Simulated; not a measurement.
**TiCo3: parallel and opposed starts**

A self-consistent run ends on one state, which hangs on the start. Several orders of TiCo3 are therefore started and their energies compared.

Calculated with an electronic-structure code; LDA; plane-wave spin-polarised DFT, collinear, default PAW files, self-consistent single point.

## 1. Starting point

It takes space group Pm-3m (No. 221, cubic). Conventional cell: a = 3.571 Å, b = 3.571 Å, c = 3.571 Å, α = 90.00°, β = 90.00°, γ = 90.00°. Ti has 12 Co at 2.53 Å nearest. Co has 4 Ti at 2.53 Å and 8 Co at 2.53 Å nearest. Farther neighbours are not listed.

## 2. Start 1: ferro +++

A self-consistent run from these starting moments shows which magnetic state they lead to.

All moments start parallel, the simplest order.

input.yaml reads:

```yaml
crystal:
  lattice:
    - [3.571, 0.0, 0.0]
    - [0.0, 3.571, 0.0]
    - [0.0, 0.0, 3.571]
  atoms:
    - { symbol: Ti, position: [0.0, 0.0, 0.0] }
    - { symbol: Co, position: [0.0, 0.5, 0.5], spin: 2.0 }
    - { symbol: Co, position: [0.5, 0.0, 0.5], spin: 2.0 }
    - { symbol: Co, position: [0.5, 0.5, 0.0], spin: 2.0 }
magnetization:
  spin_polarized: true
kpoints:
  mp_grid: { grid: [12, 12, 12] }
hamiltonian:
  xc: lda
scf:
  occupations: { method: fermi_dirac, width: 0.15 }
  lower_state_search: "off"
checkpoint:
  write: ground.run
  compress: false
  write_wavefunctions: false
  write_every: 100000
```

The run is started by

```bash
$ dft run input.yaml --threads 2 --pin off --max-ram 5120MiB --backend cpu --events-out ev --progress --plain --runs-dir out
```

Numbers of over 12 decimals in the logs are rounded to 6 here.

Output:

```text
Engine: dft, aarch64-unknown-linux-gnu
Pseudopotentials: kind: paw
Pseudopotential: Ti, paw, valence charge 12, recommended cutoff 420 eV (normal), Ti.paw
Pseudopotential: Co, paw, valence charge 17, recommended cutoff 420 eV (normal), Co.paw
Functional definition: SPW92
  exchange = slater_x
  correlation = pw_c
Crystal: 4 atoms, lattice volume = 45.538 Å³
Basis set: ecut = 420 eV, 895 PW (Γ)
Bands: 42, of which v1, the nominal top of the filled ones, is band 32 counted from 1 (31 counted from 0)
Symmetry: 48 space group operations
Space group: Pm-3m (ITA 221), of the structure as read, at distance tolerance 3.6e-5 Å
Magnetic group: BNS 221.92 (UNI 1594), of the structure as read, at distance tolerance 3.6e-5 Å
k-points: 84 of 1728
Non-local potential: Ti, projectors of the file, l = 0: 3, l = 1: 2, l = 2: 3, l = 3: 1
Non-local potential: Co, projectors of the file, l = 0: 3, l = 1: 2, l = 2: 3, l = 3: 1
PAW form: soft (Blöchl's): semilocal exchange-correlation on the pseudo side does not see the compensation charge
PAW frozen core: Ti, regenerated for the run's functional, and the local potential with it (the file was generated under x = pbe(κ = 0.804, μ = 0.219515), c = pbe(β = 0.066725))
PAW frozen core: Co, regenerated for the run's functional, and the local potential with it (the file was generated under x = pbe(κ = 0.804, μ = 0.219515), c = pbe(β = 0.066725))
PAW one-centre angular grid: Ti, 590 points (default); XC on 64 Gauss nodes
PAW one-centre angular grid: Co, 590 points (default); XC on 64 Gauss nodes
Initial density: superposition of atomic densities (chi_scale 0.1, normalization cell)
Starting moments: Σ|m| = 6 μB on 3 of 4 sites
Initial wavefunctions: pseudopotential atomic-orbital guess
Functional: x = slater, c = lda
SCF iter   1: F=—  HF=-17640.293260 eV  |F-HF|=—  |Δ(HF+E_count)|=         —  Δρ=9.38e-2 (↑9.38e-2 ↓9.13e-2)  dr2=3.97e0  dr2_m=2.93e0  M=2.838 μB ∫|m|=3.659 μB  β_m=0.30  ethr=3.10e-3  ⟨swp⟩=5.1  Hψ=21428  notcnv=0
preconditioner: auto → Kerker (q_TF=auto, 2.880 Å⁻¹)  [metal: Δε(μ)=0.008 eV  Ē_g=11.438 eV  σ=0.150 eV  W_gap=0.01  n_scr=18 (ndim 8)  ℏωp=33.5 eV  f_vac=0.000  D(μ)=3.96/eV (n_scr^D=56)]
spin=Collinear: Kerker preconditioning applied to the charge; magnetization (m = ρ↑ − ρ↓) channel mixes plain (no charge-response kernel on spin).
SCF iter   2: F=—  HF=-17639.958910 eV  |F-HF|=—  |Δ(HF+E_count)|=   3.34e-1  Δρ=7.91e-2 (↑7.91e-2 ↓4.60e-2)  dr2=9.85e-1  dr2_m=1.44e0  M=2.797 μB ∫|m|=3.753 μB  β_m=0.30  ethr=3.10e-3  ⟨swp⟩=2.0  Hψ=9755  notcnv=0  defer=38
SCF iter   3: F=—  HF=-17639.860472 eV  |F-HF|=—  |Δ(HF+E_count)|=   9.84e-2  Δρ=4.71e-2 (↑4.36e-2 ↓4.71e-2)  dr2=2.40e-1  dr2_m=8.21e-1  M=2.710 μB ∫|m|=3.687 μB  β_m=0.30  ethr=1.56e-3  ⟨swp⟩=2.2  Hψ=10987  notcnv=0  defer=38
SCF iter   4: F=—  HF=-17639.901747 eV  |F-HF|=—  |Δ(HF+E_count)|=   4.13e-2  Δρ=3.61e-2 (↑3.61e-2 ↓3.15e-2)  dr2=5.04e-2  dr2_m=4.61e-1  M=2.640 μB ∫|m|=3.679 μB  β_m=0.30  ethr=3.81e-4  ⟨swp⟩=2.1  Hψ=9775  notcnv=0  defer=8
SCF iter   5: F=—  HF=-17639.970025 eV  |F-HF|=—  |Δ(HF+E_count)|=   6.83e-2  Δρ=3.73e-2 (↑2.30e-2 ↓3.73e-2)  dr2=2.73e-1  dr2_m=3.46e-1  M=2.550 μB ∫|m|=3.507 μB  β_m=0.30  ethr=8.01e-5  ⟨swp⟩=2.2  Hψ=12207  notcnv=0  defer=8
SCF iter   6: F=—  HF=-17639.973439 eV  |F-HF|=—  |Δ(HF+E_count)|=   3.41e-3  Δρ=2.29e-2 (↑2.22e-2 ↓2.29e-2)  dr2=3.65e-3  dr2_m=2.12e-1  M=2.482 μB ∫|m|=3.482 μB  β_m=0.30  ethr=8.01e-5  ⟨swp⟩=2.0  Hψ=12135  notcnv=0  defer=8
SCF iter   7: F=—  HF=-17639.988568 eV  |F-HF|=—  |Δ(HF+E_count)|=   1.51e-2  Δρ=2.02e-2 (↑1.88e-2 ↓2.02e-2)  dr2=9.48e-4  dr2_m=1.58e-1  M=2.412 μB ∫|m|=3.391 μB  β_m=0.30  ethr=5.79e-6  ⟨swp⟩=1.5  Hψ=8013  notcnv=0  defer=6
Mixer restart at iter 7: flushing history
spin-set hold released at iteration 7 (site moments contracting): the magnetisation degrees of freedom join the quasi-Newton model from the next iteration; the mixer history was flushed
SCF iter   8: F=—  HF=-17639.999562 eV  |F-HF|=—  |Δ(HF+E_count)|=   1.10e-2  Δρ=1.73e-2 (↑1.68e-2 ↓1.73e-2)  dr2=3.57e-4  dr2_m=1.22e-1  M=2.346 μB ∫|m|=3.310 μB  β_m=0.33  ethr=1.50e-6  ⟨swp⟩=2.1  Hψ=9328  notcnv=0  defer=6
SCF iter   9: F=—  HF=-17640.024889 eV  |F-HF|=—  |Δ(HF+E_count)|=   2.53e-2  Δρ=1.32e-2 (↑8.80e-3 ↓1.32e-2)  dr2=9.48e-3  dr2_m=5.00e-2  M=2.106 μB ∫|m|=2.976 μB  β_m=0.63  ethr=5.66e-7  ⟨swp⟩=2.5  Hψ=13192  notcnv=0  defer=6
[...]
SCF iter  14: F=—  HF=-17640.061791 eV  |F-HF|=—  |Δ(HF+E_count)|=   2.73e-3  Δρ=1.16e-3 (↑1.03e-3 ↓1.16e-3)  dr2=7.97e-4  dr2_m=3.14e-4  M=0.627 μB ∫|m|=0.848 μB  β_m=0.92  ethr=3.38e-7  ⟨swp⟩=3.0  Hψ=14609  notcnv=0  defer=5
SCF iter  15: F=—  HF=-17640.062489 eV  |F-HF|=—  |Δ(HF+E_count)|=   6.98e-4  Δρ=9.30e-4 (↑8.12e-4 ↓9.30e-4)  dr2=3.82e-4  dr2_m=1.14e-4  M=0.428 μB ∫|m|=0.572 μB  β_m=0.96  ethr=3.38e-7  ⟨swp⟩=3.0  Hψ=14168  notcnv=0  defer=5
SCF iter  16: F=—  HF=-17640.063007 eV  |F-HF|=—  |Δ(HF+E_count)|=   5.18e-4  Δρ=1.44e-3 (↑1.44e-3 ↓1.10e-3)  dr2=2.26e-3  dr2_m=3.75e-5  M=0.235 μB ∫|m|=0.311 μB  β_m=0.98  ethr=3.38e-7  ⟨swp⟩=2.4  Hψ=11658  notcnv=0  defer=5  recentre
SCF iter  17: F=—  HF=-17640.062915 eV  |F-HF|=—  |Δ(HF+E_count)|=   9.17e-5  Δρ=6.83e-4 (↑3.62e-4 ↓6.83e-4)  dr2=2.05e-4  dr2_m=2.74e-5  M=0.220 μB ∫|m|=0.293 μB  β_m=0.80  ethr=3.38e-7  ⟨swp⟩=2.2  Hψ=12757  notcnv=0  defer=5
SCF iter  18: F=—  HF=-17640.062962 eV  |F-HF|=—  |Δ(HF+E_count)|=   4.74e-5  Δρ=3.92e-4 (↑1.73e-4 ↓3.92e-4)  dr2=8.08e-5  dr2_m=1.16e-5  M=0.150 μB ∫|m|=0.200 μB  β_m=0.90  ethr=3.25e-7  ⟨swp⟩=2.0  Hψ=10015  notcnv=0  defer=5
SCF iter  19: F=—  HF=-17640.063008 eV  |F-HF|=—  |Δ(HF+E_count)|=   4.53e-5  Δρ=1.92e-4 (↑1.60e-4 ↓1.92e-4)  dr2=1.90e-5  dr2_m=3.04e-6  M=0.068 μB ∫|m|=0.090 μB  β_m=0.95  ethr=1.28e-7  ⟨swp⟩=2.0  Hψ=11843  notcnv=0  defer=5
SCF iter  20: F=—  HF=-17640.063016 eV  |F-HF|=—  |Δ(HF+E_count)|=   8.02e-6  Δρ=4.47e-5 (↑3.86e-5 ↓4.47e-5)  dr2=6.73e-7  dr2_m=3.13e-7  M=-0.024 μB ∫|m|=0.032 μB  β_m=0.98  ethr=3.02e-8  ⟨swp⟩=2.9  Hψ=13784  notcnv=0  defer=5
SCF iter  21: F=—  HF=-17640.063017 eV  |F-HF|=—  |Δ(HF+E_count)|=   1.36e-6  Δρ=3.03e-5 (↑3.03e-5 ↓2.55e-5)  dr2=1.83e-7  dr2_m=3.99e-8  M=-0.009 μB ∫|m|=0.012 μB  β_m=0.99  ethr=1.07e-9  ⟨swp⟩=2.8  Hψ=13302  notcnv=0  defer=5
SCF iter  22: F=—  HF=-17640.063017 eV  |F-HF|=—  |Δ(HF+E_count)|=   1.14e-7  Δρ=1.97e-5 (↑1.72e-5 ↓1.97e-5)  dr2=3.48e-7  dr2_m=4.64e-9  M=-0.003 μB ∫|m|=0.004 μB  β_m=0.99  ethr=1.59e-10  ⟨swp⟩=3.0  Hψ=17675  notcnv=0
SCF iter  23: F=-17640.063017 eV  HF=-17640.063017 eV  |F-HF|=3.21e-9  |Δ(HF+E_count)|=   1.33e-8  Δρ=1.54e-6 (↑1.54e-6 ↓1.46e-6)  dr2=3.28e-9  dr2_m=2.23e-11  M=-0.000 μB ∫|m|=0.000 μB  ethr=1.59e-10  ⟨swp⟩=1.0  Hψ=18719  notcnv=0
WARN: the starting moments were not kept: the SCF closed with an absolute magnetisation of 6.9e-5 μB, where they sum to 6 μB in size (3 sites). That is at most 0.1 of that sum. Measured as dr2_m measures the in/out step, that magnetisation stands 3.2e-9 eV from none, at or under the dr2_threshold of 1.0e-7 eV: it is no larger than a step whose dr2_m would equal this threshold. The system may hold no moment; this SCF  [...]
SCF 1 converged in 23 iterations: F = -17640.063017 eV  dr2 = 3.28e-9
  greatest PAW one-centre occupation: 1.001 electrons in one spin orbital (limit 2), on the Co atom at site 3 (counted from 0), in its partial waves of l = 1
SCF converged after 23 iterations
Magnetization: -0.0000 μB (31.5000 up, 31.5000 down)
Absolute magnetization: 0.0001 μB (∫|ρ↑−ρ↓|, with the PAW one-centre terms)
Spin contamination: 0.0000 ħ² per cell (⟨S²⟩ above its minimum at these occupations)
Per-site moments (μB) at R_I (Å): [(6.619171482904162e-6, 1.041595), (-1.9788730976132818e-5, 1.041595), (-1.9788730976208895e-5, 1.041595), (-1.978873097633199e-5, 1.041595)]
Free energy (F): -17640.063017 eV
Harris-Foulkes:  -17640.063017 eV  (|F-HF|=3.21e-9)
Internal energy: -17639.644986 eV  (E = F + TS)
E sigma→0 (E₀):  -17639.854001 eV
Entropy (-TS):   -0.418032 eV (-104.508 meV/atom)
Fermi energy:    17.931414 eV
--- Per-component energies (eV) ---
  E_band       = -841.199863
  E_kinetic    = 1645.365978
  E_local      = -9478.990201  (includes V_loc(G=0)·N_el)
  E_nonlocal   = 1385.109199
  E_hartree    = 3993.530446
  E_xc         = -573.065891
  E_vxc        = -740.143571  (∫ρ·V_xc dr)
  E_paw        = -5355.613808  (= ΣΔE_a)
  E_vpaw       = -1639.607347  (= ΣTr[D̂ρ^β])
  E_aug_tail   = 0.000189  (compensation charges beyond the density's cutoff)
  E_ewald      = -9257.561599
  E_core_change = 1.580702  (= ΣΔE_core)
  E_smearing   = -0.418032  (= −TS)
  E_closure    = -0.000000  (closes the sum)
  Σ components = -17640.063017   (vs F -17640.063017, Δ=0.00e0)
```

Wall time 15 s (2 threads of Arm Neoverse V2, shared host); peak memory 0.46 GiB; 28 s of CPU time.

The site moment vanishes on all atoms.

The run ends non-magnetic by the rule used here (no moment over 0.15 μB; the largest is 0.000).

## 3. Order 2, typed as antiferro q=(1/2,1/2,1/2) +−+−+−

Wavevectors q are in fractions of the reciprocal vectors of the first cell as typed.

Now an order with opposed moments, at the same cutoff and smearing.

This order needs a doubled cell of 8 atoms.

input.yaml, the sections that differ from step 2:

```yaml
crystal:
  lattice:
    - [7.142, 0.0, 0.0]
    - [3.571, 3.571, 0.0]
    - [3.571, 0.0, 3.571]
  atoms:
    - { symbol: Ti, position: [0.0, 0.0, 0.0] }
    - { symbol: Ti, position: [0.5, 0.0, 0.0] }
    - { symbol: Co, position: [0.5, 0.5, 0.5], spin: 2.0 }
    - { symbol: Co, position: [0.0, 0.5, 0.5], spin: -2.0 }
    - { symbol: Co, position: [0.0, 0.0, 0.5], spin: 2.0 }
    - { symbol: Co, position: [0.5, 0.0, 0.5], spin: -2.0 }
    - { symbol: Co, position: [0.0, 0.5, 0.0], spin: 2.0 }
    - { symbol: Co, position: [0.5, 0.5, 0.0], spin: -2.0 }
kpoints:
  mp_grid: { grid: [6, 12, 12] }
# magnetization, hamiltonian, scf, checkpoint: as in step 2
```

Output:

```text
band count auto-derived: 84 (N_el = 126.0; filled up to band 63; 83 by the electrons, moments and atoms)
[...]
Crystal: 8 atoms, lattice volume = 91.075 Å³
Basis set: ecut = 420 eV, 1807 PW (Γ)
Bands: 84, of which v1, the nominal top of the filled ones, is band 63 counted from 1 (62 counted from 0)
Symmetry: 12 space group operations
[...]
k-points: 98 of 864
[...]
Starting moments: Σ|m| = 12 μB on 6 of 8 sites
Starting magnetic order: antiferromagnet; a translation exchanges its spin sublattices: spin-degenerate at every k-point
[...]
SCF iter   1: F=—  HF=-35280.203442 eV  |F-HF|=—  |Δ(HF+E_count)|=         —  Δρ=9.50e-2 (↑9.50e-2 ↓9.50e-2)  dr2=7.16e0  dr2_m=6.23e0  M=0.000 μB ∫|m|=6.693 μB  β_m=0.30  ethr=3.10e-3  ⟨swp⟩=4.3  Hψ=24203  notcnv=0  defer=156
[...]
SCF iter  21: F=-35280.126035 eV  HF=-35280.126035 eV  |F-HF|=8.00e-11  |Δ(HF+E_count)|=  1.89e-10  Δρ=2.12e-7 (↑2.12e-7 ↓2.12e-7)  dr2=8.19e-11  dr2_m=1.31e-11  M=0.000 μB ∫|m|=0.000 μB  ethr=5.80e-12  ⟨swp⟩=1.0  Hψ=16617  notcnv=0
[...]
SCF 1 converged in 21 iterations: F = -35280.126035 eV  dr2 = 8.19e-11
[...]
SCF converged after 21 iterations
Magnetization: 0.0000 μB (63.0000 up, 63.0000 down)
Absolute magnetization: 0.0000 μB (∫|ρ↑−ρ↓|, with the PAW one-centre terms)
[...]
Per-site moments (μB) at R_I (Å): [(-4.259279395203325e-8, 1.041595), (4.259279395203325e-8, 1.041595), (2.479647759571107e-6, 1.041595), (-2.479647759571107e-6, 1.041595), (2.4796477598186913e-6, 1.041595), (-2.4796477598186913e-6, 1.041595), (2.4796477598105725e-6, 1.041595), (-2.4796477598105725e-6, 1.041595)]
Free energy (F): -35280.126035 eV
[...]
Internal energy: -35279.289972 eV  (E = F + TS)
E sigma→0 (E₀):  -35279.708003 eV
Entropy (-TS):   -0.836064 eV (-104.508 meV/atom)
Fermi energy:    17.931403 eV
[...]
```

Elapsed: 40 s, on 2 threads; peak memory 1 GiB; 79 s of CPU time.

The site moment vanishes on all atoms.

The run ends non-magnetic by the rule used here (no moment over 0.15 μB; the largest is 0.000).

## 4. Results

```yaml
lowest_state_found: non-magnetic
starts_that_kept_a_moment: 0 of 2
```

What this shows: None of the 2 starts keeps a moment, so these runs find no magnetism at this level; orders in larger cells may still exist. The runs' energies spread over under 0.001 meV an atom.

To bear in mind: Only free energies at a smearing of 0.15 eV are compared; with states at the Fermi level the differences shift at zero width. Only 1 distinct end states were reached, which is no proof of the ground state: further patterns and wavevectors are not in the ranking. The cell is a database entry; whether it is the phase that this substance takes at low temperature was not checked, so the results belong to this structure alone. The program's own search for lower states was off in the run that this rests on.

[Logs and program files are shortened in this print: banners, set-up blocks, solver, clock and traceback lines can be left out without a mark of their own.]

[Logs are printed without paths, hosts, clocks, repeated set-up lines and the standing remarks that a program may print on its own settings, such as how far it seeks lower states.]

[Hosts, paths, dates, database ids (printed as entryN), source tags and the programs' standing remarks are cut or masked in the printed files.]

[Where a cell is said to come from a database of computed structures, the database is the Materials Project.]
